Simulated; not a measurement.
## How many bands does the GW gap of HfS3 (layers cut from the bulk crystal) need?

Wanted: a G0W0 gap for HfS3 (layers cut from the bulk crystal) that is converged in bands and cutoff, or an estimate of the limit.

Program: an electronic-structure code. Level of theory: G0W0 on PBEsol, plane waves, PAW; PAW set soft_1. Results are calculated unless marked as measured.

## 1. Starting point

The cell holds 8 atoms: 6 S and 2 Hf. Its edges and angles: a = 4.992 Å, b = 3.539 Å, c = 34.800 Å, α = 90.0°, β = 90.0°, γ = 90.0°. It derives from HfS3. Vacuum lies along c.

The structure was relaxed with PBEsol-D3(BJ). The runs that relaxed it are not among those shown. Spin-orbit coupling is left out unless a step names it. The Coulomb interaction is cut off across the vacuum.

## 2. 69 empty bands, screening to 13.5 eV

G0W0 replaces the xc potential by the self-energy, built once from these orbitals. Only a window of levels is corrected, while the sums run over the empty bands that the input names. This step takes PAW set soft_1 files.

Contents of input.yaml:

```yaml
crystal:
  lattice:
    - [4.9917651798, 0.0, 0.0]
    - [0.0, 3.5386691292, 0.0]
    - [0.0, 0.0, 34.8]
  atoms:
    - { symbol: S, position: [0.4648247669, 0.75, 0.4163416915] }
    - { symbol: S, position: [0.8839803999, 0.75, 0.4163493427] }
    - { symbol: Hf, position: [0.6743789987, 0.25, 0.4605706274] }
    - { symbol: S, position: [0.1743810998, 0.25, 0.4861492344] }
    - { symbol: S, position: [0.6743778502, 0.75, 0.5138507656] }
    - { symbol: Hf, position: [0.1743799513, 0.75, 0.5394293726] }
    - { symbol: S, position: [0.9647785501, 0.25, 0.5836506573] }
    - { symbol: S, position: [0.3839341831, 0.25, 0.5836583085] }
  periodic: [true, true, false]
kpoints:
  mp_grid: { grid: [4, 4, 1] }
hamiltonian:
  xc: pbesol
  pseudopotentials: { kind: paw, paw: { folder: soft_1 }, xc_functional: pbe }
scf:
  occupations: { method: fixed }
gw:
  n_empty_bands: 69
  ecut_chi: 13.5
  qp_bands: [v2, c2]
  qp_kpoints: band_edges
  screening: { model: contour_deformation }
```

Run with:

```sh
$ dft run input.yaml --threads 4 --pin off --max-ram 17510MiB --backend cpu --events-out ev --progress --plain --runs-dir out
```

Numbers of over 12 decimals in the logs are rounded to 6 here.

Log:

```text
Engine: dft, x86_64-unknown-linux-gnu
Pseudopotentials: kind: paw
Pseudopotential: S, paw, valence charge 6, recommended cutoff 420 eV (normal), soft_1/S.paw
Pseudopotential: Hf, paw, valence charge 26, recommended cutoff 420 eV (normal), soft_1/Hf.paw
Functional definition: PBEsol
  exchange = pbesol_x
  correlation = pbesol_c
Crystal: 8 atoms, lattice volume = 614.714 Å³
Basis set: ecut = 420 eV, 12035 PW (Γ)
Bands: 53, of which v1, the nominal top of the filled ones, is band 44 counted from 1 (43 counted from 0)
Symmetry: 4 space group operations
Space group: P21/m (ITA 11), of the structure as read, at distance tolerance 8.5e-5 Å
k-points: 9 of 16
Non-local potential: S, projectors of the file, l = 0: 2, l = 1: 2, l = 2: 1
Non-local potential: Hf, projectors of the file, l = 0: 3, l = 1: 2, l = 2: 2, l = 3: 3
PAW form: soft (Blöchl's): semilocal exchange-correlation on the pseudo side does not see the compensation charge
PAW frozen core: S, regenerated for the run's functional, and the local potential with it (the file was generated under x = pbe(κ = 0.804, μ = 0.219515), c = pbe(β = 0.066725))
PAW frozen core: Hf, regenerated for the run's functional, and the local potential with it (the file was generated under x = pbe(κ = 0.804, μ = 0.219515), c = pbe(β = 0.066725))
PAW one-centre angular grid: S, 110 points (default); XC on 64 Gauss nodes
PAW one-centre angular grid: Hf, 590 points (default); XC on 64 Gauss nodes
Initial density: superposition of atomic densities (neutral atoms: chi_scale 0, normalization atom)
Initial wavefunctions: pseudopotential atomic-orbital guess
Functional: x = pbesol(κ = 0.804, μ = 0.123457), c = pbesol(β = 0.046)
SCF iter   1: F=—  HF=-36518.189008 eV  |F-HF|=—  |Δ(HF+E_count)|=         —  Δρ=2.32e-2  dr2=4.42e0  ethr=3.10e-3  ⟨swp⟩=7.1  Hψ=2441  notcnv=0  defer=63
preconditioner: auto → Resta (q_TF=auto, 1.973 Å⁻¹)  ε∞=2.2  [insulator: Δε(μ)=1.279 eV  Ē_g=11.373 eV  n_scr=72 (ndim 8)  ℏωp=12.7 eV  f_vac=0.726  ε∞_Penn≈2.2  vacuum switching on, ρ_ref=9.4e-3 e/Å³]
SCF iter   2: F=—  HF=-36516.953687 eV  |F-HF|=—  |Δ(HF+E_count)|=    1.24e0  Δρ=1.01e-2  dr2=4.50e-1  ethr=3.10e-3  ⟨swp⟩=4.3  Hψ=1203  notcnv=0  defer=61
SCF iter   3: F=—  HF=-36516.867314 eV  |F-HF|=—  |Δ(HF+E_count)|=   8.64e-2  Δρ=3.93e-3  dr2=9.21e-2  ethr=5.12e-4  ⟨swp⟩=3.4  Hψ=932  notcnv=0  defer=63
SCF iter   4: F=—  HF=-36516.851848 eV  |F-HF|=—  |Δ(HF+E_count)|=   1.55e-2  Δρ=1.41e-3  dr2=1.13e-2  ethr=1.05e-4  ⟨swp⟩=4.1  Hψ=1114  notcnv=0  defer=62
SCF iter   5: F=—  HF=-36516.851725 eV  |F-HF|=—  |Δ(HF+E_count)|=   1.23e-4  Δρ=3.34e-4  dr2=2.12e-3  ethr=1.28e-5  ⟨swp⟩=4.4  Hψ=1036  notcnv=0  defer=63
SCF iter   6: F=—  HF=-36516.851580 eV  |F-HF|=—  |Δ(HF+E_count)|=   1.45e-4  Δρ=1.34e-4  dr2=2.04e-4  ethr=2.41e-6  ⟨swp⟩=3.7  Hψ=976  notcnv=0  defer=62
SCF iter   7: F=—  HF=-36516.851575 eV  |F-HF|=—  |Δ(HF+E_count)|=   5.68e-6  Δρ=5.28e-5  dr2=1.68e-5  ethr=2.32e-7  ⟨swp⟩=3.1  Hψ=1064  notcnv=0  defer=62
SCF iter   8: F=—  HF=-36516.851584 eV  |F-HF|=—  |Δ(HF+E_count)|=   9.68e-6  Δρ=2.13e-5  dr2=2.83e-6  ethr=1.91e-8  ⟨swp⟩=2.6  Hψ=879  notcnv=0  defer=62
SCF iter   9: F=—  HF=-36516.851588 eV  |F-HF|=—  |Δ(HF+E_count)|=   3.57e-6  Δρ=3.47e-6  dr2=1.78e-7  ethr=3.22e-9  ⟨swp⟩=2.9  Hψ=878  notcnv=0  defer=62
SCF iter  10: F=-36516.851588 eV  HF=-36516.851588 eV  |F-HF|=7.79e-9  |Δ(HF+E_count)|=   2.54e-8  Δρ=1.10e-6  dr2=1.34e-8  ethr=1.14e-10  ⟨swp⟩=21.7  Hψ=2711  notcnv=0
SCF 1 converged in 10 iterations: F = -36516.851588 eV  dr2 = 1.34e-8
  greatest PAW one-centre occupation: 0.998 electrons in one spin orbital (limit 2), on the Hf atom at site 5 (counted from 0), in its partial waves of l = 3
NSCF: frozen V_eff on 9 k-points
G₀W₀ screening: q 1/9
[... further progress lines ...]
SCF converged after 10 iterations
Free energy (F): -36516.851588 eV
Harris-Foulkes:  -36516.851588 eV  (|F-HF|=7.79e-9)
Internal energy: -36516.851588 eV  (E = F + TS)
E sigma→0 (E₀):  -36516.851588 eV
Fermi energy:    -5.816041 eV
--- Per-component energies (eV) ---
  E_band       = -1686.826034
  E_kinetic    = 1451.884882
  E_local      = -274235.531139  (includes V_loc(G=0)·N_el)
  E_nonlocal   = 343.816233
  E_hartree    = 135970.667067
  E_xc         = -1058.502849
  E_vxc        = -1006.483548  (∫ρ·V_xc dr)
  E_paw        = -18706.700246  (= ΣΔE_a)
  E_vpaw       = -181.813577  (= ΣTr[D̂ρ^β])
  E_aug_tail   = 0.000184  (compensation charges beyond the density's cutoff)
  E_ewald      = 119714.640470
  E_core_change = 2.873809  (= ΣΔE_core)
  E_smearing   = -0.000000  (= −TS)
  E_closure    = -0.000000  (closes the sum)
  Σ components = -36516.851588   (vs F -36516.851588, Δ=0.00e0)
--- Band table (eV; the first three rows and the last of 9) ---
  k-point 0: bands = [... 40 lower, -6.2783, -6.1389, -5.9426, -5.8820, -4.9441, -4.1279, -1.9950 (-1.9950°), -1.8943 (-1.8943°), ... 5 higher]
  k-point 1: bands = [... 40 lower, -7.0561, -6.8992, -6.5935, -6.5163, -3.3054, -2.8956, -1.8947, -1.7685, ... 5 higher]
  k-point 2: bands = [... 40 lower, -7.7684, -7.7684, -6.7336, -6.7336, -2.2265, -2.2265, -1.6072, -1.6072, ... 5 higher]
  k-point 8: bands = [... 40 lower, -7.5646, -7.5646, -7.0159, -7.0159, -4.4422, -4.4422, -2.2627, -2.2627, ... 5 higher]
  ° read free of the cell's end (the report's vacuum.weakly_bound_levels)
--- G₀W₀: contour deformation, 7 samples at zero and on the imaginary axis and 1 off it, 16 q-points, 69 empty bands' worth ---
  eigenvalues of the whole cell's RPA ε∞ on this k-mesh (on a slab, of 1 + 4πα/V) = 1.2087, 3.3370, 3.9332; static W/v taken at q = 0 is 0.471158
  bands read: the sum over 113 bands ends inside a degenerate multiplet in 4 slots, whose members it reads at an even weight; the widest, k=2: bands 113 to 114 (counted from 1) at 1/2 each
  gw.qp_kpoints: band_edges: 4 of 9 stored k-points solved, in 1 pass; an edge of the gap read off the rows below is read off those points alone
    valence top: of the k-points left out ik 4 came nearest to being solved in a further pass, in band 44 (counted from 1, as in the quasiparticle table): it holds the edge there only if its correction is more favourable than any solved in that band by at least 0.695 eV; those differ by 0.123 eV
    conduction bottom: of the k-points left out ik 8 came nearest to being solved in a further pass, in band 46 (counted from 1, as in the quasiparticle table): it holds the edge there only if its correction is more favourable than any solved in that band by at least 0.491 eV; those differ by 0.079 eV
  `?` marks the rows in doubt; gw_qp.tsv's column doubts and the gw_qp event give each row's grounds
    ik  band        ε_KS         Σx   Σc(E_QP)       V_xc       Z   E_QP_lin       E_QP  E_QP is
     0    43     -5.9426   -18.5964     2.3792   -16.4415  0.7802    -5.7196    -5.7184  root
     0    44     -5.8820   -18.9164     2.6332   -16.4557  0.7822    -5.7102    -5.7095  root
     0    45     -4.9441    -9.4621    -3.2639   -14.1625  0.7848    -3.4189    -3.5075  root
     0    46     -4.1279   -10.0511    -3.5784   -15.1337  0.7770    -2.4813    -2.6237  root ?
     3    43     -6.1518   -18.6034     2.5466   -16.2175  0.7712    -5.9917    -5.9910  root
     3    44     -5.8160   -18.7909     2.5348   -16.4416  0.7787    -5.6315    -5.6306  root
     3    45     -4.6071    -9.7663    -3.3829   -14.6045  0.7820    -3.0291    -3.1518  root ?
     3    46     -4.0968   -10.2030    -3.5439   -15.2426  0.7768    -2.4562    -2.6012  root ?
     6    43     -6.0732   -18.6522     2.5914   -16.1935  0.7735    -5.9409    -5.9405  root
     6    44     -6.0730   -18.6522     2.5913   -16.1934  0.7735    -5.9409    -5.9404  root
     6    45     -4.6395   -10.4417    -2.8602   -14.7272  0.7778    -3.0955    -3.2141  root ?
     6    46     -4.6392   -10.4420    -2.8597   -14.7274  0.7778    -3.0950    -3.2135  root ?
     7    43     -6.8300   -17.9429     2.6204   -15.3849  0.7612    -6.7677    -6.7676  root
     7    44     -6.8298   -17.9428     2.6205   -15.3849  0.7613    -6.7672    -6.7671  root
     7    45     -4.5374   -10.3645    -2.9486   -14.7673  0.7765    -2.9540    -3.0831  root ?
     7    46     -4.5374   -10.3645    -2.9486   -14.7673  0.7765    -2.9540    -3.0831  root ?
```

Run time: 38 s. Hardware: 4 threads of Intel Xeon 6975P-C (Granite Rapids), shared host; peak memory 1.3 GiB.

This step gave:

| Quantity | Value |
| --- | --- |
| bands summed | 113 |
| plane waves in the screening matrix | 65 |
| q-points in the mesh | 16 |
| G0W0 gap on the mesh | 2.123 eV |
| k of the valence top | 0.25, 0, 0 |
| k of the conduction bottom | 0, 0, 0 |
| starting gap on the mesh | 0.8720 eV |
| Z at the valence top | 0.7787 |
| Z at the conduction bottom | 0.7848 |
| least direct G0W0 gap on the computed points | 2.202 eV |

The gap on the mesh goes from 0.87 eV to 2.12 eV, a correction of +1.25 eV. Between the two edge states, bare exchange in place of the xc potential would open the gap by 7.05 eV, and correlation takes back 5.80 eV.

## 3. 195 empty bands, screening to 27 eV

Bands and screening cutoff are moved together, since each hides the error of the other.

input.yaml, as its differences from that of step 2:

```diff
@@ -23,4 +23,4 @@
 gw:
-  n_empty_bands: 69
-  ecut_chi: 13.5
+  n_empty_bands: 195
+  ecut_chi: 27.0
   qp_bands: [v2, c2]
```

Log:

```text
[...]
Crystal: 8 atoms, lattice volume = 614.714 Å³
Basis set: ecut = 420 eV, 12035 PW (Γ)
Bands: 53, of which v1, the nominal top of the filled ones, is band 44 counted from 1 (43 counted from 0)
Symmetry: 4 space group operations
[...]
k-points: 9 of 16
[...]
SCF iter   1: F=—  HF=-36518.189008 eV  |F-HF|=—  |Δ(HF+E_count)|=         —  Δρ=2.32e-2  dr2=4.42e0  ethr=3.10e-3  ⟨swp⟩=7.1  Hψ=2441  notcnv=0  defer=63
[...]
SCF iter  10: F=-36516.851588 eV  HF=-36516.851588 eV  |F-HF|=7.79e-9  |Δ(HF+E_count)|=   2.54e-8  Δρ=1.10e-6  dr2=1.34e-8  ethr=1.14e-10  ⟨swp⟩=21.7  Hψ=2711  notcnv=0
SCF 1 converged in 10 iterations: F = -36516.851588 eV  dr2 = 1.34e-8
[...]
NSCF: frozen V_eff on 9 k-points
G₀W₀ screening: q 1/9
[... further progress lines ...]
SCF converged after 10 iterations
Free energy (F): -36516.851588 eV
[...]
Internal energy: -36516.851588 eV  (E = F + TS)
E sigma→0 (E₀):  -36516.851588 eV
Fermi energy:    -5.816041 eV
[...]
--- Band table (eV; the first three rows and the last of 9) ---
  k-point 0: bands = [... 40 lower, -6.2783, -6.1389, -5.9426, -5.8820, -4.9441, -4.1279, -1.9950 (-1.9950°), -1.8943 (-1.8943°), ... 5 higher]
  k-point 1: bands = [... 40 lower, -7.0561, -6.8992, -6.5935, -6.5163, -3.3054, -2.8956, -1.8947, -1.7685, ... 5 higher]
  k-point 2: bands = [... 40 lower, -7.7684, -7.7684, -6.7336, -6.7336, -2.2265, -2.2265, -1.6072, -1.6072, ... 5 higher]
  k-point 8: bands = [... 40 lower, -7.5646, -7.5646, -7.0159, -7.0159, -4.4422, -4.4422, -2.2627, -2.2627, ... 5 higher]
  ° read free of the cell's end (the report's vacuum.weakly_bound_levels)
[...]
0    43     -5.9426   -18.5964     2.2262   -16.4415  0.7610    -5.8714    -5.8713  root
     0    44     -5.8820   -18.9164     2.5043   -16.4557  0.7612    -5.8385    -5.8384  root
     0    45     -4.9441    -9.4621    -3.5859   -14.1625  0.7714    -3.7841    -3.8296  root
     0    46     -4.1279   -10.0511    -3.8991   -15.1337  0.7626    -2.8754    -2.9444  root
     3    43     -6.1518   -18.6034     2.3692   -16.2175  0.7532    -6.1685    -6.1685  root
     3    44     -5.8160   -18.7909     2.3826   -16.4416  0.7590    -5.7828    -5.7828  root
     3    45     -4.6071    -9.7663    -3.6930   -14.6045  0.7679    -3.4028    -3.4620  root
     3    46     -4.0968   -10.2030    -3.8559   -15.2426  0.7618    -2.8455    -2.9132  root
[...]
7    43     -6.8300   -17.9429     2.4724   -15.3849  0.7438    -6.9158    -6.9156  root
     7    44     -6.8298   -17.9428     2.4723   -15.3849  0.7438    -6.9156    -6.9154  root
     7    45     -4.5374   -10.3645    -3.2212   -14.7673  0.7579    -3.2913    -3.3557  root
     7    46     -4.5374   -10.3645    -3.2212   -14.7673  0.7579    -3.2913    -3.3557  root
```

Run time: 55 s. Hardware: 4 threads; peak memory 2.1 GiB.

Numbers from this step:

```yaml
bands_summed: 239
plane_waves_in_the_screening_matrix: 207
q_points_in_the_mesh: 16
g0w0_gap_on_the_mesh: 1.953 eV
k_of_the_valence_top: 0.25, 0, 0
k_of_the_conduction_bottom: 0, 0, 0
starting_gap_on_the_mesh: 0.8720 eV
z_at_the_valence_top: 0.7590
z_at_the_conduction_bottom: 0.7714
least_direct_g0w0_gap_on_the_computed_points: 2.009 eV
```

Against the run with 4×4×1 mesh, 69 empty bands, screening to 13.5 eV, PAW set soft_1 files, the gap moves by −0.17 eV.

## 4. 421 empty bands, screening to 45 eV

input.yaml, as its differences from that of step 3:

```diff
@@ -22,5 +22,6 @@
   occupations: { method: fixed }
+  convergence: { dr2_threshold: 1.0e-10 }
 gw:
-  n_empty_bands: 195
-  ecut_chi: 27.0
+  n_empty_bands: 421
+  ecut_chi: 45.0
   qp_bands: [v2, c2]
```

Log:

```text
[...]
Crystal: 8 atoms, lattice volume = 614.714 Å³
Basis set: ecut = 420 eV, 12035 PW (Γ)
Bands: 53, of which v1, the nominal top of the filled ones, is band 44 counted from 1 (43 counted from 0)
Symmetry: 4 space group operations
[...]
k-points: 9 of 16
[...]
6    43     -6.0731   -18.6522     2.2174   -16.1935  0.7458    -6.3161    -6.3144  root
[...]
7    43     -6.8299   -17.9429     2.2675   -15.3849  0.7358    -7.1230    -7.1204  root
     7    44     -6.8298   -17.9428     2.2674   -15.3849  0.7358    -7.1228    -7.1202  root
     7    45     -4.5373   -10.3645    -3.3990   -14.7674  0.7499    -3.4929    -3.5335  root
     7    46     -4.5373   -10.3645    -3.3990   -14.7674  0.7499    -3.4929    -3.5335  root
[key lines of the parts left out:]
SCF converged after 12 iterations
Free energy (F): -36516.851588 eV
Fermi energy:    -5.815950 eV
```

It took 2.1 min on 4 threads; peak memory 4 GiB.

Numbers from this step:

| Property | Result |
| --- | --- |
| bands summed | 465 |
| plane waves in the screening matrix | 409 |
| G0W0 gap on the mesh | 1.949 eV |
| k of the valence top | 0.25, 0, 0 |
| k of the conduction bottom | 0, 0, 0 |
| starting gap on the mesh | 0.8720 eV |
| least direct G0W0 gap on the computed points | 2.003 eV |

Against the run with 4×4×1 mesh, 195 empty bands, screening to 27 eV, PAW set soft_1 files, the gap moves by −0.005 eV.

## 5. 774 empty bands, screening to 67.5 eV

input.yaml, as its differences from that of step 4:

```diff
@@ -22,6 +22,5 @@
   occupations: { method: fixed }
-  convergence: { dr2_threshold: 1.0e-10 }
 gw:
-  n_empty_bands: 421
-  ecut_chi: 45.0
+  n_empty_bands: 774
+  ecut_chi: 67.5
   qp_bands: [v2, c2]
```

Log:

```text
[...]
Crystal: 8 atoms, lattice volume = 614.714 Å³
Basis set: ecut = 420 eV, 12035 PW (Γ)
Bands: 53, of which v1, the nominal top of the filled ones, is band 44 counted from 1 (43 counted from 0)
Symmetry: 4 space group operations
[...]
k-points: 9 of 16
[...]
3    46     -4.0968   -10.2030    -4.2475   -15.2426  0.7512    -3.2796    -3.3047  root
[...]
7    43     -6.8300   -17.9429     2.0847   -15.3849  0.7314    -7.3114    -7.3033  root
     7    44     -6.8298   -17.9428     2.0846   -15.3849  0.7314    -7.3112    -7.3031  root
     7    45     -4.5374   -10.3645    -3.5383   -14.7673  0.7450    -3.6391    -3.6728  root
     7    46     -4.5374   -10.3645    -3.5383   -14.7673  0.7450    -3.6391    -3.6728  root
[key lines of the parts left out:]
SCF converged after 10 iterations
Free energy (F): -36516.851588 eV
Fermi energy:    -5.816041 eV
```

Wall time 6.9 min (4 threads); peak memory 7.5 GiB; 26 min of CPU time.

Numbers from this step:

```yaml
bands_summed: 818
plane_waves_in_the_screening_matrix: 781
g0w0_gap_on_the_mesh: 2.012 eV
k_of_the_valence_top: 0.25, 0, 0
k_of_the_conduction_bottom: 0, 0, 0
starting_gap_on_the_mesh: 0.8720 eV
least_direct_g0w0_gap_on_the_computed_points: 2.069 eV
```

Against the run with 4×4×1 mesh, 421 empty bands, screening to 45 eV, PAW set soft_1 files, the gap moves by +0.06 eV.

## 6. Changing the k mesh: 2×4×1 mesh, 195 empty bands, screening to 27 eV, PAW set soft_1 files

A second mesh at equal bands and cutoff isolates the sampling error. Bands and cutoff differ from the step before, so it is read against an earlier run that matches them.

input.yaml, as its differences from that of step 5:

```diff
@@ -16,3 +16,3 @@
 kpoints:
-  mp_grid: { grid: [4, 4, 1] }
+  mp_grid: { grid: [2, 4, 1] }
 hamiltonian:
@@ -23,4 +23,4 @@
 gw:
-  n_empty_bands: 774
-  ecut_chi: 67.5
+  n_empty_bands: 195
+  ecut_chi: 27.0
   qp_bands: [v2, c2]
```

Log:

```text
[...]
Crystal: 8 atoms, lattice volume = 614.714 Å³
Basis set: ecut = 420 eV, 12035 PW (Γ)
Bands: 53, of which v1, the nominal top of the filled ones, is band 44 counted from 1 (43 counted from 0)
Symmetry: 4 space group operations
[...]
k-points: 6 of 8
[...]
3    45     -4.6082   -10.0503    -3.5178   -14.6979  0.7501    -3.4227    -3.4784  root
     3    46     -4.6079   -10.0505    -3.5178   -14.6981  0.7501    -3.4224    -3.4782  root
     4    43     -6.7990   -17.9206     2.5255   -15.3755  0.7425    -6.8186    -6.8187  root
     4    44     -6.7989   -17.9205     2.5253   -15.3755  0.7425    -6.8184    -6.8184  root
     4    45     -4.5039    -9.9231    -3.6454   -14.7339  0.7467    -3.2730    -3.3384  root
     4    46     -4.5039    -9.9231    -3.6454   -14.7339  0.7467    -3.2730    -3.3384  root
[key lines of the parts left out:]
SCF converged after 10 iterations
Free energy (F): -36516.509522 eV
Fermi energy:    -5.890540 eV
```

It took 28 s on 4 threads; peak memory 2.1 GiB; 1.8 min of CPU time.

Numbers from this step:

```yaml
bands_summed: 239
plane_waves_in_the_screening_matrix: 207
g0w0_gap_on_the_mesh: 1.907 eV
k_of_the_valence_top: 0, 0, 0
k_of_the_conduction_bottom: 0, 0, 0
starting_gap_on_the_mesh: 0.9619 eV
least_direct_g0w0_gap_on_the_computed_points: 1.907 eV
```

Against the run with 4×4×1 mesh, 195 empty bands, screening to 27 eV, PAW set soft_1 files, the gap moves by −0.05 eV, while the start moved by +0.09 eV. A band edge is found at another k point on this mesh.

(Continued in part 2 of 2.)

[Paths, hosts, dates, memory and timing lines, banners, echoed tables and standing remarks are left out of the program output.]

[Logs are printed without paths, hosts, clocks, repeated set-up lines and the standing remarks that a program may print on its own settings, such as how far it seeks lower states.]

[Runs of the session that timed out or met a known fault of the program may be left out.]

[Cells called generated may have been cut or substituted from an entry of the Crystallography Open Database or the Materials Project.]

[Hosts, paths, dates, database ids (printed as entryN), source tags and the programs' standing remarks are cut or masked in the printed files.]
